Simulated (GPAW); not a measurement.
## A GW chain in GPAW: GeS

Aim: the G0W0 gap of GeS on PBE, step by step.

Main program and level: GPAW 26.7.0; PBE and many-body steps on it, plane waves.

## 1. The starting structure

The cell holds 4 atoms: 2 Ge and 2 S. Cell: a = 3.646 Å, b = 4.299 Å, c = 13.700 Å, α = 90.0°, β = 90.0°, γ = 90.0°. It derives from GeS. Vacuum lies along c.

## 2. Ground state

This step: GPAW 26.7.0; DFT, PBE, plane waves, PAW.

The ground-state density comes first.

Contents of run.py:

```python
import json
import numpy as np
from gpaw.mpi import world
from ase import Atoms
from gpaw import GPAW, PW, FermiDirac

atoms = Atoms(['Ge', 'Ge', 'S', 'S'],
    cell=[[3.6460000000, 0.0000000000, 0.0000000000],
      [0.0000000000, 4.2990000000, 0.0000000000],
      [0.0000000000, 0.0000000000, 13.7000000000]],
    scaled_positions=[[0.2500000000, 0.3723000000, 0.4021518321],
      [0.7500000000, 0.8723000000, 0.5978481679],
      [0.2500000000, 0.5023000000, 0.5761211314],
      [0.7500000000, 0.0023000000, 0.4238788686]],
    pbc=(True, True, False))
calc = GPAW(mode=PW(450),
    xc='PBE',
    kpts={'size': (10, 8, 1), 'gamma': True},
    occupations=FermiDirac(0.001),
    nbands=-8,
    convergence={'density': 1e-6, 'bands': -3},
    maxiter=100,
    txt='gs.txt')
atoms.calc = calc
res = {'energy': atoms.get_potential_energy()}
kpts = calc.get_ibz_k_points()
res['kpts'] = kpts
res['eigenvalues'] = [calc.get_eigenvalues(kpt=k) for k in range(len(kpts))]
res['n_electrons'] = calc.get_number_of_electrons()
calc.write('gs.gpw')

if world.rank == 0:
    with open('result.json', 'w') as f:
        json.dump(res, f, default=lambda x: x.tolist())
```

On the command line:

```bash
mpirun -n 8 gpaw python run.py
```

Numbers of over 12 decimals in the logs are rounded to 6 here.

Log:

```text
__  _  _
 | _ |_)|_||  |
 |__||  | ||/\| - 26.7.0

Input parameters:
  mode=PW(ecut=450.000000),
  convergence={'density': 1e-06, 'bands': -3},
  kpts=MonkhorstPack(size=(10, 8, 1), gamma=True),
  maxiter=100,
  nbands=-8,
  occupations=Occupations(name='fermi-dirac', width=0.001, fixmagmom=False),
  xc=XC(name='PBE')
  [... matrices ...]
Diagonalizing LCAO Hamiltonian
Converting LCAO to pw mode
    .--------.
   /|        |
  / |        |
 *  |        |
 |  |        |
 |  |        |
 |  |        |
 |  |     Ge |
 |  |        |
 |  |S       |
 |  |        |
 |  |        |
 |  Ge       |
 |  |   S    |
 |  |        |
 |  |        |
 |  |        |
 |  .--------.
 | /        /
 |/        /
 *--------*

Atoms  # Å, Bohr magnetons
|   | symbol |        x |        y |        z |    initial magnetic moments |
| 0 |     Ge | 0.911500 | 1.600518 | 5.509480 | ( 0.0000,  0.0000,  0.0000) |
| 1 |     Ge | 2.734500 | 3.750018 | 8.190520 | ( 0.0000,  0.0000,  0.0000) |
| 2 |      S | 0.911500 | 2.159388 | 7.892860 | ( 0.0000,  0.0000,  0.0000) |
| 3 |      S | 2.734500 | 0.009888 | 5.807140 | ( 0.0000,  0.0000,  0.0000) |

Unit cell  # Å
| periodic |        x |        y |         z |   lengths |    angles |
|      yes | 3.646000 | 0.000000 |  0.000000 |  3.646000 | 90.000000 |
|      yes | 0.000000 | 4.299000 |  0.000000 |  4.299000 | 90.000000 |
|       no | 0.000000 | 0.000000 | 13.700000 | 13.700000 | 90.000000 |

Number of symmetries: 1
Symmetry operations  # r_c * U_cc + t_c -> r_c
|   | kind |            matrix            |
| 0 |  E   |  1, 0, 0,  0, 1, 0,  0, 0, 1 |

BZ-sampling:
  Number of BZ points: 80
  Number of IBZ points: 42

  Monkhorst-Pack size: [10, 8, 1]
  Monkhorst-Pack shift: [0.05, 0.0625, 0.0]

K-points  # in reciprocal-cell coordinates
|     |                                coordinates |     weight |
|   0 | (  0.00000000,   0.00000000,   0.00000000) | 0.01250000 |
|   1 | (  0.00000000,   0.12500000,   0.00000000) | 0.02500000 |
|   2 | (  0.00000000,   0.25000000,   0.00000000) | 0.02500000 |
|   3 | (  0.00000000,   0.37500000,   0.00000000) | 0.02500000 |
|   4 | (  0.00000000,   0.50000000,   0.00000000) | 0.01250000 |
|   5 | (  0.10000000,  -0.37500000,   0.00000000) | 0.02500000 |
|   6 | (  0.10000000,  -0.25000000,   0.00000000) | 0.02500000 |
|   7 | (  0.10000000,  -0.12500000,   0.00000000) | 0.02500000 |
|   8 | (  0.10000000,   0.00000000,   0.00000000) | 0.02500000 |
|   9 | (  0.10000000,   0.12500000,   0.00000000) | 0.02500000 |
| ... |                                            |            |
|  41 | (  0.50000000,   0.50000000,   0.00000000) | 0.01250000 |

Plane wave coefficients: 4685
Cutoff: 450.000000 eV

Spin-components: 1 (collinear spins)
Bands:           18
Projectors:      20
Spin-degeneracy: 2
Datatype:        complex128

  Storage: CPU
  Wave functions: 56_669_760 bytes (7_083_720 per core)
  Projectors: 72_411_360 bytes (9_051_420 per core)
  [... matrices ...]
Parallelization:
  kpt:    8
  domain: 1
  band:   1

Density:
  Valence electrons: 20.0
  Components: 1
  Grid points: [18 24 70]
  Charge: 0.0  # |e|

Potential:
  Grid points: [18 24 70]

species:
  Ge:
    name:    Germanium
    Z:       32.0
    valence: 4
    core:    28
    charge:  0.0  # [|e|]
    compensation charges:
      type: gauss
      rc: 0.32  # [Å]
      lmax: 2
    cutoffs:
      filter: 1.77  # [Å]
      core: 3.42  # [Å]
    projectors
    | kind |    occ | energy [eV] | rcut [Å] |
    |   4s |  2.000 |     -11.726 |    1.005 |
    |   4p |  2.000 |      -3.896 |    1.005 |
    |    s |        |      15.485 |    1.005 |
    |    p |        |      23.315 |    1.005 |
    |    d |        |       0.000 |    1.005 |

    Using partial waves for Ge as LCAO basis

  S:
    name:    Sulfur
    Z:       16.0
    valence: 6
    core:    10
    charge:  0.0  # [|e|]
    compensation charges:
      type: gauss
      rc: 0.24  # [Å]
      lmax: 2
    cutoffs:
      filter: 1.77  # [Å]
      core: 1.66  # [Å]
    projectors
    | kind |    occ | energy [eV] | rcut [Å] |
    |   3s |  2.000 |     -17.254 |    0.974 |
    |   3p |  4.000 |      -7.008 |    0.979 |
    |    s |        |       9.957 |    0.974 |
    |    p |        |      20.203 |    0.979 |
    |    d |        |       0.000 |    0.900 |

    Using partial waves for S as LCAO basis

Reference energy: -135910.515500  # eV

eigensolver:
  PPCG
  Converge bands: -3
  niter=2

density mixing:
  MSR1-Mixer
  Pratt-step length: 0.05
  Maximum mixing coefficient: 0.75
  Old densities: 10
  SVD Regularization: 0.005
  Good broyden scale: 1.0
  Trust region scale: 1.0
  Backstep threshold: 4.0
  History deletion threshold: 6.0
  Fourier metric: weight=20.0, sigma=0.015

occupation numbers:
  Fermi-Dirac:
    width: 0.0010  # eV

poisson solver:
  ecut: 3600.000000  # eV

xc functional:
  name: PBE with 2 nearest neighbor stencil

Initialization done in: 2.682 s

convergence criteria:
- Maximum integral of absolute [dens]ity change: 1e-06 electrons / valence electron
- Maximum [total energy] change in last 3 cyles: 0.0005 eV / valence electron
- Maximum integral of absolute [eigenst]ate change: 4e-08 eV^2 / valence electron
maximum number of iterations: 100

SCF iterations
|iter     |     time |      energy | eigst |  dens |
|iter:   1|  |  -18.536384 | +0.49 |       |
|iter:   2|  |  -18.454236 | -0.92 | -0.96 |
|iter:   3|  |  -18.130732 | -1.32 | -1.01 |
|iter:   4|  |  -18.124806 | -2.21 | -1.49 |
|iter:   5|  |  -18.124187c| -2.85 | -1.98 |
|iter:   6|  |  -18.123965c| -3.87 | -2.51 |
|iter:   7|  |  -18.123981c| -5.00 | -3.08 |
|iter:   8|  |  -18.123983c| -5.83 | -3.60 |
|iter:   9|  |  -18.123983c| -6.41 | -4.16 |
|iter:  10|  |  -18.123983c| -7.29 | -4.51 |
|iter:  11|  |  -18.123983c| -7.89c| -5.06 |
|iter:  12|  |  -18.123983c| -8.46c| -5.91 |
|iter:  13|  |  -18.123983c| -8.72c| -6.34c|

Converged in 13 steps
SCF loop duration: 10.826 s (0.833 s/step)
Energy contributions relative to reference atoms: (reference = -135910.515500)
  [... matrices ...]
Energy contributions:
  Kinetic:          25.978637
  Coulomb:         -26.588104
  Zero:              0.101736
  External:          0.000000
  Xc:              -17.616252
  Entropy:          -0.000000
  Spinorbit:         0.000000
  ----------------------------
  Free energy:     -18.123983
  Extrapolated:    -18.123983

dipole moment: (0.000227, -8.812003, 0.000853)  # |e|*Ang

Fermi level: -0.219
Eigenvalues  # (at kpt = [0.000, 0.000, 0.000])
| band index |      eig [eV] | occ [0-2] |
|          0 |       -15.064 |     2.000 |
|        ... |               |           |
|          2 |        -8.343 |     2.000 |
|          3 |        -5.542 |     2.000 |
|          4 |        -5.271 |     2.000 |
|          5 |        -4.377 |     2.000 |
|          6 |        -3.949 |     2.000 |
|          7 |        -2.569 |     2.000 |
|          8 |        -2.491 |     2.000 |
|          9 |        -0.817 |     2.000 |
|         10 |         0.626 |     0.000 |
|         11 |         1.936 |     0.000 |
|         12 |         2.640 |     0.000 |
|         13 |         3.220 |     0.000 |
|         14 |         3.749 |     0.000 |
|         15 |         4.594 |     0.000 |
|         16 |         4.800 |     0.000 |
|         17 |         5.510 |     0.000 |

Gap: 1.443 eV
Transition (v -> c):
  (s=0, k=0, n=9, [0.00, 0.00, 0.00]) -> (s=0, k=0, n=10, [0.00, 0.00, 0.00])
No difference between direct/indirect transitions
vacuum-level: 4.015  # V
# Writing to gs.gpw (mode='')
  [... matrices ...]
```

The job ended after 17 s (8 MPI ranks of AMD EPYC 7R43, shared host; peak memory 1.6 GiB).

Numbers from this step:

```yaml
total_energy: -18.12 eV
gap: 1.443 eV
k_of_the_valence_top: 0, 0, 0
k_of_the_conduction_bottom: 0, 0, 0
least_direct_gap: 1.443 eV
```

The gap is direct, at Γ.

## 3. Bands along the symmetry lines

Levels along a band path, at the cheap level, show where the edges lie and whether the meshes to come will hold them.

Contents of run.py:

```python
import json
import numpy as np
from gpaw.mpi import world
from gpaw import GPAW

path = [[0.000000, 0.000000, 0.000000],
    [0.062500, 0.000000, 0.000000],
    [0.125000, 0.000000, 0.000000],
    [0.187500, 0.000000, 0.000000],
    [0.250000, 0.000000, 0.000000],
    [0.312500, 0.000000, 0.000000],
    [0.375000, 0.000000, 0.000000],
    [0.437500, 0.000000, 0.000000],
    [0.500000, 0.000000, 0.000000],
    [0.500000, 0.062500, 0.000000],
    [0.500000, 0.125000, 0.000000],
    [0.500000, 0.187500, 0.000000],
    [0.500000, 0.250000, 0.000000],
    [0.500000, 0.312500, 0.000000],
    [0.500000, 0.375000, 0.000000],
    [0.500000, 0.437500, 0.000000],
    [0.500000, 0.500000, 0.000000],
    [0.437500, 0.500000, 0.000000],
    [0.375000, 0.500000, 0.000000],
    [0.312500, 0.500000, 0.000000],
    [0.250000, 0.500000, 0.000000],
    [0.187500, 0.500000, 0.000000],
    [0.125000, 0.500000, 0.000000],
    [0.062500, 0.500000, 0.000000],
    [0.000000, 0.500000, 0.000000],
    [0.000000, 0.437500, 0.000000],
    [0.000000, 0.375000, 0.000000],
    [0.000000, 0.312500, 0.000000],
    [0.000000, 0.250000, 0.000000],
    [0.000000, 0.187500, 0.000000],
    [0.000000, 0.125000, 0.000000],
    [0.000000, 0.062500, 0.000000],
    [0.000000, 0.000000, 0.000000]]
calc = GPAW('gs.gpw').fixed_density(kpts=path,
    symmetry='off',
    nbands=20,
    convergence={'bands': 16},
    txt='bands.txt')
res = {}
kpts = calc.get_ibz_k_points()
res['kpts'] = kpts
res['eigenvalues'] = [calc.get_eigenvalues(kpt=k) for k in range(len(kpts))]
res['n_electrons'] = calc.get_number_of_electrons()

if world.rank == 0:
    with open('result.json', 'w') as f:
        json.dump(res, f, default=lambda x: x.tolist())
```

On the command line:

```bash
mpirun -n 8 gpaw python run.py
```

Log:

```text
Diagonalizing LCAO Hamiltonian
Converting LCAO to pw mode
convergence criteria:
- Maximum integral of absolute [eigenst]ate change: 4e-08 eV^2 / valence electron
maximum number of iterations: 100

SCF iterations
|iter     |     time |      energy | eigst |  dens |
|iter:   1|  |             | +0.58 |       |
|iter:   2|  |             | -0.46 |       |
|iter:   3|  |             | -1.49 |       |
[...]
|iter:   9|  |             | -6.60 |       |
|iter:  10|  |             | -7.23 |       |
|iter:  11|  |             | -8.03c|       |
SCF steps: 11
  __  _  _
 | _ |_)|_||  |
 |__||  | ||/\| - 26.7.0

Input parameters:
  mode=PW(ecut=450.000000),
  convergence={'bands': 16},
  gpts=array([18, 24, 70]),
  kpts=KPoints(kpts=array([[0.    , 0.    , 0.    ],
         [0.0625, 0.    , 0.    ],
         [0.125 , 0.    , 0.    ],
         [0.1875, 0.    , 0.    ],
         [0.25  , 0.    , 0.    ],
         [0.3125, 0.    , 0.    ],
         [0.375 , 0.    , 0.    ],
[...]
[0.5   , 0.0625, 0.    ],
[...]
[0.5   , 0.1875, 0.    ],
[...]
[0.5   , 0.3125, 0.    ],
[...]
[0.1875, 0.5   , 0.    ],
[...]
[0.0625, 0.5   , 0.    ],
[...]
[0.    , 0.25  , 0.    ],
         [0.    , 0.1875, 0.    ],
         [0.    , 0.125 , 0.    ],
         [0.    , 0.0625, 0.    ],
         [0.    , 0.    , 0.    ]])),
  maxiter=100,
  nbands=20,
  occupations=Occupations(name='fermi-dirac', width=0.001, fixmagmom=False),
  parallel={},
  symmetry=Symmetry(point_group=False, time_reversal=False),
  xc=XC(name='PBE')
  [... matrices ...]
timing:  # [seconds]
  Total: 0.141  # ━━━━━━━━━━━━━━━━━━━━━━━━━━━━━━━━━━━━━━━━━━━━━━━━━━━━━━━━━━━
```

Elapsed: 17 s, on 8 MPI ranks; peak memory 1.6 GiB; 2 min of CPU time.

Numbers from this step:

```yaml
gap: 1.443 eV
k_of_the_valence_top: 0, 0, 0
k_of_the_conduction_bottom: 0, 0, 0
least_direct_gap: 1.443 eV
```

The gap is 1.443 eV, as in the run before at this level.

Electronic bands along the path, in eV, zero at the top of the highest filled band:

| point | band 7 | band 8 | band 9 | band 10 | band 11 | band 12 | band 13 | band 14 |
| --- | --- | --- | --- | --- | --- | --- | --- | --- |
| Γ | -3.13 | -1.75 | -1.67 | 0.00 | 1.44 | 2.75 | 3.46 | 4.04 |
| halfway | -2.94 | -2.07 | -1.13 | -0.44 | 2.00 | 2.29 | 3.60 | 3.75 |
| X | -2.21 | -2.21 | -1.12 | -1.12 | 1.96 | 1.96 | 2.86 | 2.86 |
| halfway | -2.96 | -2.96 | -1.26 | -1.26 | 2.69 | 2.69 | 3.88 | 3.88 |
| S | -3.82 | -3.82 | -1.35 | -1.35 | 3.27 | 3.27 | 4.85 | 4.85 |
| halfway | -2.55 | -2.55 | -1.09 | -1.09 | 3.15 | 3.15 | 4.14 | 4.14 |
| Y | -2.19 | -2.19 | -0.45 | -0.45 | 2.27 | 2.27 | 3.59 | 3.59 |
| halfway | -2.62 | -1.79 | -0.79 | -0.50 | 2.11 | 2.43 | 3.06 | 3.81 |
| Γ | -3.13 | -1.75 | -1.67 | 0.00 | 1.44 | 2.75 | 3.46 | 4.04 |

## 4. Empty states on the mesh, 8×6×1 mesh, 236 bands

The sums over transitions need many empty states on a uniform mesh; this step solves for them.

Contents of run.py:

```python
import json
import numpy as np
from gpaw.mpi import world
from gpaw import GPAW

calc = GPAW('gs.gpw').fixed_density(kpts={'size': (8, 6, 1), 'gamma': True},
    nbands=275,
    convergence={'bands': 236},
    update_fermi_level=True,
    txt='nscf.txt')
calc.write('full.gpw', mode='all')
res = {}
kpts = calc.get_ibz_k_points()
res['kpts'] = kpts
res['eigenvalues'] = [calc.get_eigenvalues(kpt=k) for k in range(len(kpts))]
res['n_electrons'] = calc.get_number_of_electrons()

if world.rank == 0:
    with open('result.json', 'w') as f:
        json.dump(res, f, default=lambda x: x.tolist())
```

On the command line:

```bash
mpirun -n 8 gpaw python run.py
```

Log:

```text
Diagonalizing LCAO Hamiltonian
Converting LCAO to pw mode
convergence criteria:
- Maximum integral of absolute [eigenst]ate change: 4e-08 eV^2 / valence electron
maximum number of iterations: 100

SCF iterations
|iter     |     time |      energy | eigst |  dens |
|iter:   1|  |             | +4.51 |       |
|iter:   2|  |             | +3.32 |       |
|iter:   3|  |             | +2.21 |       |
[...]
|iter:  14|  |             | -6.69 |       |
|iter:  15|  |             | -7.01 |       |
|iter:  16|  |             | -7.40c|       |
SCF steps: 16
  __  _  _
 | _ |_)|_||  |
 |__||  | ||/\| - 26.7.0

Input parameters:
  mode=PW(ecut=450.000000),
  convergence={'bands': 236},
  gpts=array([18, 24, 70]),
  kpts=MonkhorstPack(size=(8, 6, 1), gamma=True),
  maxiter=100,
  nbands=275,
  occupations=Occupations(name='fermi-dirac', width=0.001, fixmagmom=False),
  parallel={},
  xc=XC(name='PBE')
# Writing to full.gpw (mode='all')
  [... matrices ...]

timing:  # [seconds]
  Total: 0.538  # ━━━━━━━━━━━━━━━━━━━━━━━━━━━━━━━━━━━━━━━━━━━━━━━━━━━━━━━━━━━
```

The job ended after 2.7 min (8 MPI ranks; peak memory 2.3 GiB).

This step gave:

| Item | Value |
| --- | --- |
| gap | 1.443 eV |
| k of the valence top | 0, 0, 0 |
| k of the conduction bottom | 0, 0, 0 |
| least direct gap | 1.443 eV |
| k points computed | 26 |
| lowest point of the top converged band, above the valence top | 57.4349 eV |

On this mesh the gap is 1.443 eV.

(Continued in part 2 of 2.)

[Paths, hosts, dates, memory and timing lines, banners, echoed tables and standing remarks are left out of the program output.]

[Logs are printed without paths, hosts, clocks, repeated set-up lines and the standing remarks that a program may print on its own settings, such as how far it seeks lower states.]

[Runs of the session that timed out or met a known fault of the program may be left out.]

[Hosts, paths, dates, database ids (printed as entryN), source tags and the programs' standing remarks are cut or masked in the printed files.]
